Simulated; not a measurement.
## Charge state +1 of Br_O in ZnO (P6_3mc)

Wanted: the geometry of Br_O at charge +1 in ZnO (P6_3mc), and the states that it brings. We take a cell of 72 host atoms with 1 O taken out and 1 Br put in.

Method: plane-wave PAW DFT, r2SCAN; relaxation and single points of a defect supercell at fixed charge in a uniform background.

### 1. Starting point

The cell holds 72 atoms: 36 Zn, 35 O and 1 Br. Cell: a = 9.705 Å, b = 9.705 Å, c = 10.424 Å, α = 90.0°, β = 90.0°, γ = 120.0°. It derives from ZnO (space group P6_3mc). Nearest the centre at fractional (0.556, 0.444, 0.440): Br35 at 0.00 Å, Zn30 at 1.97 Å, Zn62 at 1.97 Å, Zn38 at 1.97 Å, Zn33 at 1.98 Å, O32 at 3.21 Å, O28 at 3.21 Å, O64 at 3.21 Å. The cell carries charge +1.

Screening for the image-charge correction: ε∞ = (5.30, 5.30, 5.34), ε0 = (10.07, 10.07, 10.93), from a response run on this crystal (DFPT, PBEsol) at that run's own cell.

The cell's shortest repeat is 9.7 Å.

### 2. Geometry, r2SCAN

Each atom starts 0.05 Å or so off its site in a random direction: a symmetric start keeps its symmetry, and would miss off-centre moves and Jahn–Teller distortions. Forces are taken at one point at (¼, ¼, ¼). The cell holds 1 electron fewer than the neutral one, with a uniform background that keeps it neutral on the whole.

The input, qp1.relax/input.yaml:

```yaml
crystal:
  lattice:
    - [9.70468648, 0.0, 0.0]
    - [-4.85234324, 8.40450503, 0.0]
    - [0.0, 0.0, 10.424417]
  atoms:
    - { symbol: Zn, position: [0.22222222, 0.11111111, 0.25020876] }
    - { symbol: Zn, position: [0.11111111, 0.22222222, 0.00020876] }
    - { symbol: O, position: [0.22222222, 0.11111111, 0.43994624] }
    - { symbol: O, position: [0.11111111, 0.22222222, 0.18994624] }
    - { symbol: Zn, position: [0.22222222, 0.11111111, 0.75020876] }
    - { symbol: Zn, position: [0.11111111, 0.22222222, 0.50020876] }
    - { symbol: O, position: [0.22222222, 0.11111111, 0.93994624] }
    - { symbol: O, position: [0.11111111, 0.22222222, 0.68994624] }
    - { symbol: Zn, position: [0.22222222, 0.44444444, 0.25020876] }
    - { symbol: Zn, position: [0.11111111, 0.55555556, 0.00020876] }
    - { symbol: O, position: [0.22222222, 0.44444444, 0.43994624] }
    - { symbol: O, position: [0.11111111, 0.55555556, 0.18994624] }
    - { symbol: Zn, position: [0.22222222, 0.44444444, 0.75020876] }
    - { symbol: Zn, position: [0.11111111, 0.55555556, 0.50020876] }
    - { symbol: O, position: [0.22222222, 0.44444444, 0.93994624] }
    - { symbol: O, position: [0.11111111, 0.55555556, 0.68994624] }
    - { symbol: Zn, position: [0.22222222, 0.77777778, 0.25020876] }
    - { symbol: Zn, position: [0.11111111, 0.88888889, 0.00020876] }
    - { symbol: O, position: [0.22222222, 0.77777778, 0.43994624] }
    - { symbol: O, position: [0.11111111, 0.88888889, 0.18994624] }
    - { symbol: Zn, position: [0.22222222, 0.77777778, 0.75020876] }
    - { symbol: Zn, position: [0.11111111, 0.88888889, 0.50020876] }
    - { symbol: O, position: [0.22222222, 0.77777778, 0.93994624] }
    - { symbol: O, position: [0.11111111, 0.88888889, 0.68994624] }
    - { symbol: Zn, position: [0.55555556, 0.11111111, 0.25020876] }
    - { symbol: Zn, position: [0.44444444, 0.22222222, 0.00020876] }
    - { symbol: O, position: [0.55555556, 0.11111111, 0.43994624] }
    - { symbol: O, position: [0.44444444, 0.22222222, 0.18994624] }
    - { symbol: Zn, position: [0.55555556, 0.11111111, 0.75020876] }
    - { symbol: Zn, position: [0.44444444, 0.22222222, 0.50020876] }
    - { symbol: O, position: [0.55555556, 0.11111111, 0.93994624] }
    - { symbol: O, position: [0.44444444, 0.22222222, 0.68994624] }
    - { symbol: Zn, position: [0.55555556, 0.44444444, 0.25020876] }
    - { symbol: Zn, position: [0.44444444, 0.55555556, 0.00020876] }
    - { symbol: Br, position: [0.55555556, 0.44444444, 0.43994624] }
    - { symbol: O, position: [0.44444444, 0.55555556, 0.18994624] }
    - { symbol: Zn, position: [0.55555556, 0.44444444, 0.75020876] }
    - { symbol: Zn, position: [0.44444444, 0.55555556, 0.50020876] }
    - { symbol: O, position: [0.55555556, 0.44444444, 0.93994624] }
    - { symbol: O, position: [0.44444444, 0.55555556, 0.68994624] }
    - { symbol: Zn, position: [0.55555556, 0.77777778, 0.25020876] }
    - { symbol: Zn, position: [0.44444444, 0.88888889, 0.00020876] }
    - { symbol: O, position: [0.55555556, 0.77777778, 0.43994624] }
    - { symbol: O, position: [0.44444444, 0.88888889, 0.18994624] }
    - { symbol: Zn, position: [0.55555556, 0.77777778, 0.75020876] }
    - { symbol: Zn, position: [0.44444444, 0.88888889, 0.50020876] }
    - { symbol: O, position: [0.55555556, 0.77777778, 0.93994624] }
    - { symbol: O, position: [0.44444444, 0.88888889, 0.68994624] }
    - { symbol: Zn, position: [0.88888889, 0.11111111, 0.25020876] }
    - { symbol: Zn, position: [0.77777778, 0.22222222, 0.00020876] }
    - { symbol: O, position: [0.88888889, 0.11111111, 0.43994624] }
    - { symbol: O, position: [0.77777778, 0.22222222, 0.18994624] }
    - { symbol: Zn, position: [0.88888889, 0.11111111, 0.75020876] }
    - { symbol: Zn, position: [0.77777778, 0.22222222, 0.50020876] }
    - { symbol: O, position: [0.88888889, 0.11111111, 0.93994624] }
    - { symbol: O, position: [0.77777778, 0.22222222, 0.68994624] }
    - { symbol: Zn, position: [0.88888889, 0.44444444, 0.25020876] }
    - { symbol: Zn, position: [0.77777778, 0.55555556, 0.00020876] }
    - { symbol: O, position: [0.88888889, 0.44444444, 0.43994624] }
    - { symbol: O, position: [0.77777778, 0.55555556, 0.18994624] }
    - { symbol: Zn, position: [0.88888889, 0.44444444, 0.75020876] }
    - { symbol: Zn, position: [0.77777778, 0.55555556, 0.50020876] }
    - { symbol: O, position: [0.88888889, 0.44444444, 0.93994624] }
    - { symbol: O, position: [0.77777778, 0.55555556, 0.68994624] }
    - { symbol: Zn, position: [0.88888889, 0.77777778, 0.25020876] }
    - { symbol: Zn, position: [0.77777778, 0.88888889, 0.00020876] }
    - { symbol: O, position: [0.88888889, 0.77777778, 0.43994624] }
    - { symbol: O, position: [0.77777778, 0.88888889, 0.18994624] }
    - { symbol: Zn, position: [0.88888889, 0.77777778, 0.75020876] }
    - { symbol: Zn, position: [0.77777778, 0.88888889, 0.50020876] }
    - { symbol: O, position: [0.88888889, 0.77777778, 0.93994624] }
    - { symbol: O, position: [0.77777778, 0.88888889, 0.68994624] }
  host:
    repeats: [3, 3, 2]
    atoms:
      - { symbol: Zn, position: [0.66666667, 0.33333333, 0.50041752] }
      - { symbol: Zn, position: [0.33333333, 0.66666667, 0.00041752] }
      - { symbol: O, position: [0.66666667, 0.33333333, 0.87989248] }
      - { symbol: O, position: [0.33333333, 0.66666667, 0.37989248] }
total_charge: 1
basis:
  ecutwfc: 500
  xc_grid: 2
hamiltonian:
  xc: r2scan
  pseudopotentials: { kind: paw, paw: { folder: soft_1 } }
kpoints:
  mp_grid: { grid: [1, 1, 1], shift: [0.25, 0.25, 0.25] }
scf:
  occupations: { method: fixed }
  max_iter: 100
output:
  forces: true
  charged_corrections:
    epsilon: [5.3, 5.3, 5.34]
    static_epsilon: [10.07, 10.07, 10.93]
    defect_position: [0.555556, 0.444444, 0.439946]
relax:
  f_tol: 0.02
  max_steps: 80
  random_displacement: { amplitude: 0.05, seed: 8707 }
checkpoint:
  write: "../qp1.relax.run"
  compress: false
  write_wavefunctions: true
  write_every: 100000
```

Launch:

```sh
dft run input.yaml --threads 4 --pin off --max-ram 15073MiB --backend cpu --events-out ev --progress --plain --runs-dir out
```

Numbers of over 12 decimals in the logs are rounded to 6 here.

Output:

```text
[... repeated set-up lines and file paths are left out, and long positions are rounded to six places ...]
Engine: dft, aarch64-unknown-linux-gnu
Pseudopotentials: kind: paw
Pseudopotential: Zn, paw, valence charge 12, recommended cutoff 500 eV (meta_gga), soft_1/Zn.paw
Pseudopotential: O, paw, valence charge 6, recommended cutoff 500 eV (meta_gga), soft_1/O.paw
Pseudopotential: Br, paw, valence charge 7, recommended cutoff 500 eV (meta_gga), soft_1/Br.paw
Functional definition: r2SCAN
  parameter k0 = 0.174
  parameter k1 = 0.065
  parameter a1 = 4.9479
  exchange = r2scan_x(k0 = k0, k1 = k1, a1 = a1)
  correlation = r2scan_c
Crystal: 72 atoms, lattice volume = 850.248 Å³
Basis set: ecut = 500 eV, 21561 PW (Γ), exchange–correlation on 144×144×160 points (8 copies of the dense FFT grid, shifted against one another)
Bands: 396, of which v1, the nominal top of the filled ones, is band 324 counted from 1 (323 counted from 0)
Symmetry: 1 space group operations
k-points: 1
Non-local potential: Zn, projectors of the file, l = 0: 2, l = 1: 2, l = 2: 3, l = 3: 1
Non-local potential: O, projectors of the file, l = 0: 2, l = 1: 2, l = 2: 1
Non-local potential: Br, projectors of the file, l = 0: 2, l = 1: 2, l = 2: 2
PAW form: soft (Blöchl's): semilocal exchange-correlation on the pseudo side does not see the compensation charge
PAW frozen core: Zn, regenerated for the run's functional (the file was generated under x = pbe(κ = 0.804, μ = 0.219515), c = pbe(β = 0.066725))
PAW frozen core: O, regenerated for the run's functional (the file was generated under x = pbe(κ = 0.804, μ = 0.219515), c = pbe(β = 0.066725))
PAW frozen core: Br, regenerated for the run's functional (the file was generated under x = pbe(κ = 0.804, μ = 0.219515), c = pbe(β = 0.066725))
PAW one-centre angular grid: Zn, 590 points (default); XC on 160 Gauss nodes
PAW one-centre angular grid: O, 302 points (default); XC on 160 Gauss nodes
PAW one-centre angular grid: Br, 302 points (default); XC on 160 Gauss nodes
Initial density: superposition of atomic densities (chi_scale 0.1, normalization cell, long waves kept (reshape's long-wave potential 0.16 eV rms))
Initial wavefunctions: pseudopotential atomic-orbital guess
Functional: x = r2scan, c = r2scan; τ floored in thin density (d = 2e-4 eV/Å³)
SCF iter   1: F=—  HF=-142464.276469 eV  |F-HF|=—  |Δ(HF+E_count)|=         —  Δρ=1.30e-1  dr2=7.60e1  dr2_τ=1.61e0  ethr=3.10e-3  ⟨swp⟩=5.0  Hψ=1447  notcnv=0  defer=69
preconditioner: auto → Resta (q_TF=auto, 2.608 Å⁻¹)  ε∞=5.7  [insulator: Δε(μ)=3.348 eV  Ē_g=14.994 eV  n_scr=242 (ndim 8)  ℏωp=32.4 eV  f_vac=0.000  ε∞_Penn≈5.7]
SCF iter   2: F=—  HF=-142444.406492 eV  |F-HF|=—  |Δ(HF+E_count)|=    1.99e1  Δρ=3.10e-2  dr2=7.17e0  dr2_τ=3.29e-1  ethr=3.10e-3  ⟨swp⟩=3.0  Hψ=729  notcnv=0  defer=69
SCF iter   3: F=—  HF=-142443.328411 eV  |F-HF|=—  |Δ(HF+E_count)|=    1.08e0  Δρ=2.18e-2  dr2=3.32e0  dr2_τ=7.27e-2  ethr=1.11e-3  ⟨swp⟩=2.0  Hψ=720  notcnv=0  defer=69
SCF iter   4: F=—  HF=-142443.329071 eV  |F-HF|=—  |Δ(HF+E_count)|=   6.59e-4  Δρ=8.79e-3  dr2=3.11e-1  dr2_τ=1.15e-2  ethr=5.13e-4  ⟨swp⟩=3.0  Hψ=622  notcnv=0  defer=70
SCF iter   5: F=—  HF=-142443.574461 eV  |F-HF|=—  |Δ(HF+E_count)|=   2.45e-1  Δρ=3.86e-3  dr2=9.74e-2  dr2_τ=3.04e-3  ethr=4.80e-5  ⟨swp⟩=3.0  Hψ=760  notcnv=0  defer=70
SCF iter   6: F=—  HF=-142443.540248 eV  |F-HF|=—  |Δ(HF+E_count)|=   3.42e-2  Δρ=1.77e-3  dr2=1.47e-2  dr2_τ=1.25e-4  ethr=1.50e-5  ⟨swp⟩=2.0  Hψ=620  notcnv=0  defer=70
SCF iter   7: F=—  HF=-142443.544320 eV  |F-HF|=—  |Δ(HF+E_count)|=   4.07e-3  Δρ=8.52e-4  dr2=4.12e-3  dr2_τ=3.13e-4  ethr=2.27e-6  ⟨swp⟩=2.0  Hψ=757  notcnv=0  defer=70
SCF iter   8: F=—  HF=-142443.543943 eV  |F-HF|=—  |Δ(HF+E_count)|=   3.77e-4  Δρ=2.69e-4  dr2=3.78e-4  dr2_τ=8.57e-6  ethr=6.36e-7  ⟨swp⟩=2.0  Hψ=649  notcnv=0  defer=70
SCF iter   9: F=—  HF=-142443.543959 eV  |F-HF|=—  |Δ(HF+E_count)|=   1.63e-5  Δρ=4.60e-5  dr2=1.70e-5  dr2_τ=6.67e-7  ethr=5.84e-8  ⟨swp⟩=2.0  Hψ=653  notcnv=0  defer=70
SCF iter  10: F=-142443.543953 eV  HF=-142443.543965 eV  |F-HF|=1.16e-5  |Δ(HF+E_count)|=   5.81e-6  Δρ=4.14e-5  dr2=9.25e-6  dr2_τ=6.80e-7  ethr=1.54e-9  ⟨swp⟩=5.0  Hψ=1656  notcnv=0
SCF 1 converged in 10 iterations: F = -142443.543953 eV  dr2 = 9.25e-6
  greatest PAW one-centre occupation: 0.987 electrons in one spin orbital (limit 2), on the Zn atom at site 32 (counted from 0), in its partial waves of l = 2
relax step   1: F+E_penalty+E_count = -142443.54395319 eV  Δ(F+E_penalty+E_count) = +0.000e0 eV  max|allowed force component| = 1.059e1 eV/Å  Δτ_max = 0.0000 Å  (10 SCF iters, dr2 threshold 1.00e-5 eV, accepted)
[... the SCF cycles and remarks between the steps are left out from here to the last step ...]
relax step   2: F+E_penalty+E_count = -142448.39676098 eV  Δ(F+E_penalty+E_count) = -4.853e0 eV  max|allowed force component| = 4.013e0 eV/Å  Δτ_max = 0.1949 Å  (7 SCF iters, dr2 threshold 1.00e-4 eV, accepted)
relax step   3: F+E_penalty+E_count = -142450.35394801 eV  Δ(F+E_penalty+E_count) = -1.957e0 eV  max|allowed force component| = 1.521e0 eV/Å  Δτ_max = 0.1655 Å  (7 SCF iters, dr2 threshold 1.00e-4 eV, accepted)
relax step   4: F+E_penalty+E_count = -142450.80754557 eV  Δ(F+E_penalty+E_count) = -4.536e-1 eV  max|allowed force component| = 2.564e-1 eV/Å  Δτ_max = 0.2000 Å  (6 SCF iters, dr2 threshold 1.00e-4 eV, accepted)
relax step   5: F+E_penalty+E_count = -142450.80890433 eV  Δ(F+E_penalty+E_count) = -1.359e-3 eV  max|allowed force component| = 7.812e-2 eV/Å  Δτ_max = 0.0689 Å  (7 SCF iters, dr2 threshold 4.11e-6 eV, accepted)
relax step   6: F+E_penalty+E_count = -142450.82651352 eV  Δ(F+E_penalty+E_count) = -1.761e-2 eV  max|allowed force component| = 1.336e-1 eV/Å  Δτ_max = 0.0392 Å  (9 SCF iters, accepted)
relax step   7: F+E_penalty+E_count = -142450.82930149 eV  Δ(F+E_penalty+E_count) = -2.788e-3 eV  max|allowed force component| = 5.027e-3 eV/Å  Δτ_max = 0.0209 Å  (6 SCF iters, dr2 threshold 1.66e-6 eV, accepted)
iter 1 solved again at ethr=1.48e-10 eV; its pass at ethr=3.10e-3 eV (dr2=9.62e-7 eV) is discarded
SCF iter   1: F=—  HF=-142450.829303 eV  |F-HF|=—  |Δ(HF+E_count)|=         —  Δρ=1.09e-5  dr2=9.62e-7  dr2_τ=3.32e-8  ethr=1.48e-10  ⟨swp⟩=1.0  Hψ=1001  notcnv=0  defer=66
SCF iter   2: F=—  HF=-142450.829302 eV  |F-HF|=—  |Δ(HF+E_count)|=   2.73e-7  Δρ=4.48e-6  dr2=2.93e-7  dr2_τ=8.24e-9  ethr=1.48e-10  ⟨swp⟩=2.0  Hψ=618  notcnv=0  defer=66
SCF iter   3: F=—  HF=-142450.829302 eV  |F-HF|=—  |Δ(HF+E_count)|=   2.09e-8  Δρ=2.69e-6  dr2=1.55e-7  dr2_τ=1.65e-9  ethr=1.54e-11  ⟨swp⟩=4.0  Hψ=1222  notcnv=0
SCF iter   4: F=-142450.829302 eV  HF=-142450.829302 eV  |F-HF|=3.77e-8  |Δ(HF+E_count)|=   1.54e-9  Δρ=2.13e-6  dr2=5.78e-8  dr2_τ=2.19e-9  ethr=1.54e-11  ⟨swp⟩=3.0  Hψ=1048  notcnv=0
SCF 8 converged in 4 iterations: F = -142450.829302 eV  dr2 = 5.78e-8
relax step   8: F+E_penalty+E_count = -142450.82930222 eV  Δ(F+E_penalty+E_count) = -7.270e-7 eV  max|allowed force component| = 5.186e-3 eV/Å  Δτ_max = 0.0000 Å  (4 SCF iters, accepted)
NSCF: frozen V_eff on 1 k-points
the band table was solved once a step of the walk had ended and its energy, with any forces and stress, was formed, with the checks that follow a solve (1519 applications of the Hamiltonian). They found nothing against the state; [...]
iter 1 solved again at ethr=8.93e-12 eV; its pass at ethr=3.10e-3 eV (dr2=5.79e-8 eV) is discarded
SCF iter   1: F=—  HF=-142450.829302 eV  |F-HF|=—  |Δ(HF+E_count)|=         —  Δρ=2.13e-6  dr2=5.78e-8  dr2_τ=2.19e-9  ethr=8.93e-12  ⟨swp⟩=1.0  Hψ=1101  notcnv=0
SCF iter   2: F=-142450.829302 eV  HF=-142450.829302 eV  |F-HF|=6.64e-9  |Δ(HF+E_count)|=   6.64e-9  Δρ=9.18e-7  dr2=1.80e-8  dr2_τ=6.82e-10  ethr=8.92e-12  ⟨swp⟩=3.0  Hψ=1041  notcnv=0
SCF 9 converged in 2 iterations: F = -142450.829302 eV  dr2 = 1.80e-8
NSCF: frozen V_eff on 1 k-points
the band table was solved once a step of the walk had ended and its energy, with any forces and stress, was formed, with the checks that follow a solve (1116 applications of the Hamiltonian). They found nothing against the state; [...]
SCF converged after 2 iterations
Free energy (F): -142450.829302 eV
Harris-Foulkes:  -142450.829302 eV  (|F-HF|=6.64e-9)
Internal energy: -142450.829302 eV  (E = F + TS)
E sigma→0 (E₀):  -142450.829302 eV
Fermi energy:    6.946309 eV
--- Per-component energies (eV) ---
  E_band       = 978.544785
  E_kinetic    = 11308.010476
  E_local      = -80279.500439  (includes V_loc(G=0)·N_el)
  E_nonlocal   = 31804.378582
  E_hartree    = 30370.087826
  E_xc         = -5156.081741
  E_vxc        = -5499.700783  (∫ρ·V_xc dr)
  E_paw        = -77172.388081  (= ΣΔE_a)
  E_vpaw       = -17416.179125  (= ΣTr[D̂ρ^β])
  E_aug_tail   = 0.011319  (compensation charges beyond the density's cutoff)
  E_vtau       = 321.347088  (kinetic-family band-sum trace: ∫τ·v_τ [+ j·A + Jᵃ·Aᵃ] dr)
  E_ewald      = -53317.496904
  E_core_change = -7.850340  (= ΣΔE_core)
  E_smearing   = -0.000000  (= −TS)
  E_closure    = 0.000000  (closes the sum)
  E_deformation_potential = 14.338061  (in the stress; not in F)
  Σ components = -142450.829302   (vs F -142450.829302, Δ=0.00e0)
--- Forces (eV/Å), atoms counted from 1 ---
  atom   1  Zn     0.00188437     0.00125399     0.00152159
  atom   2  Zn    -0.00156959    -0.00024518     0.00321536
  [... 25 atoms left out ...]
  atom  28  O     -0.00119139    -0.00034937    -0.00144816
  [... 1 atom left out ...]
  atom  30  Zn    -0.00090494     0.00094199    -0.00279547
  [... 1 atom left out ...]
  atom  32  O     -0.00190415     0.00030240     0.00285721
  atom  33  Zn    -0.00026931    -0.00011757     0.00288327
  [... 1 atom left out ...]
  atom  35  Br     0.00459356    -0.00011541    -0.00335375
  [... 2 atoms left out ...]
  atom  38  Zn    -0.00101380     0.00081710    -0.00494205
  [... 1 atom left out ...]
  atom  40  O     -0.00172813    -0.00016509     0.00224812
  [... 19 atoms left out ...]
  atom  60  O      0.00137498     0.00144983    -0.00324045
  [... 1 atom left out ...]
  atom  62  Zn    -0.00214790    -0.00004646    -0.00130333
  [... 1 atom left out ...]
  atom  64  O     -0.00101241     0.00063614     0.00396201
  [... 8 atoms left out ...]
  max |Σ_I F_I| component: 1.84e-2 eV/Å
--- Charged-cell corrections in eV (Makov–Payne, q = +1.000 e, ε = [10.070, 10.070, 10.930]) ---
  F (periodic)     = -142450.829302  (uncorrected; the corrections below are reported, never added to it)
  E_corr1          = +0.209311  (monopole, q²α_M/2ε̄L, of the cell on which ε is isotropic)
  F Makov-Payne    = -142450.619991  (F + E_corr1; no measured alignment; for a localised charge, not one spread in a band: unchecked)
  no potential alignment in this run, which stands beside a crystal: run the host's input off dft write-host-input, and read the two finished runs by dft place-levels (neither reads a slab, a wire or a sheet, whose cell leaves a vacuum)
--- Band table (eV) ---
  k-point 0: bands = ["-11.9563", "-11.8441", "-11.8251", "-11.7640", [... 388 left out ...] "17.6507", "17.7674", "17.9660", "18.0197"]
--- Relaxed structure (8 steps of the walk, 8 accepted, 0 SCFs on fresh bases) ---
  F+E_penalty+E_count = -142450.82930222 eV   max|allowed force component| = 5.186e-3 eV/Å
  atoms:
    - { symbol: Zn, position: [0.223371, 0.111174, 0.248515] }
    - { symbol: Zn, position: [0.108883, 0.221427, 0.002935] }
    [... 25 atoms left out ...]
    - { symbol: O, position: [0.441264, 0.215455, 0.180452] }
    [... 1 atom left out ...]
    - { symbol: Zn, position: [0.420801, 0.175704, 0.518063] }
    [... 1 atom left out ...]
    - { symbol: O, position: [0.442595, 0.218017, 0.699676] }
    - { symbol: Zn, position: [0.555689, 0.444089, 0.193348] }
    [... 1 atom left out ...]
    - { symbol: Br, position: [0.555112, 0.444482, 0.432695] }
    [... 2 atoms left out ...]
    - { symbol: Zn, position: [0.420701, 0.579126, 0.518295] }
    [... 1 atom left out ...]
    - { symbol: O, position: [0.442530, 0.557344, 0.699648] }
    [... 19 atoms left out ...]
    - { symbol: O, position: [0.784325, 0.558538, 0.180491] }
    [... 1 atom left out ...]
    - { symbol: Zn, position: [0.823950, 0.578960, 0.517963] }
    [... 1 atom left out ...]
    - { symbol: O, position: [0.781846, 0.557282, 0.699622] }
    [... 8 atoms left out ...]
```

Elapsed: 4.8 min, on 4 threads of Arm Neoverse V1, shared host; peak memory 2.8 GiB.

Step by step:

| step | energy less that of the first step (eV) | largest force component (eV/Å) |
| --- | --- | --- |
| 1 | 0.0000 | 10.5902 |
| 2 | -4.8528 | 4.0131 |
| 3 | -6.8100 | 1.5212 |
| 4 | -7.2636 | 0.2564 |
| 5 | -7.2650 | 0.0781 |
| 6 | -7.2826 | 0.1336 |
| 7 | -7.2853 | 0.0050 |
| 8 | -7.2853 | 0.0052 |

The atoms that moved most (Å, from the sites as typed, ahead of the random displacement):

| atom | dx | dy | dz | length |
| --- | --- | --- | --- | --- |
| Zn33 | 0.004 | -0.002 | -0.592 | 0.592 |
| Zn38 | -0.344 | 0.199 | 0.190 | 0.440 |
| Zn30 | -0.003 | -0.390 | 0.187 | 0.433 |
| Zn62 | 0.335 | 0.197 | 0.186 | 0.431 |
| Zn34 | -0.060 | 0.035 | -0.106 | 0.127 |
| Zn26 | -0.003 | -0.064 | -0.109 | 0.126 |
| Zn58 | 0.054 | 0.035 | -0.108 | 0.126 |
| O28 | 0.003 | -0.056 | -0.098 | 0.113 |

The largest force component ends at 0.0052 eV/Å, within the tolerance of 0.02 eV/Å. The energy fell by 7.29 eV, counted from the randomly displaced start.

Neighbours of Br35 at the end:

| atom | distance (Å) |
| --- | --- |
| Zn30 | 2.428 |
| Zn62 | 2.428 |
| Zn38 | 2.431 |
| Zn33 | 2.495 |
| O36 | 3.251 |
| O28 | 3.259 |
| O60 | 3.259 |
| O3 | 3.269 |
| O11 | 3.269 |
| O27 | 3.270 |
| O43 | 3.270 |
| O59 | 3.271 |
| O67 | 3.271 |
| Zn37 | 3.322 |

[end of part 1 of 2]

[Logs are printed without paths, hosts, clocks, repeated set-up lines and the standing remarks that a program may print on its own settings, such as how far it seeks lower states.]

[Hosts, paths, dates, database ids (printed as entryN), source tags and the programs' standing remarks are cut or masked in the printed files.]

[A defect's name tells the site on which it was built; relaxed atoms can leave that site.]

[For some hosts the program warned that the k-mesh of the response run may be too coarse for force constants and the static dielectric constant; such warnings are not shown here.]
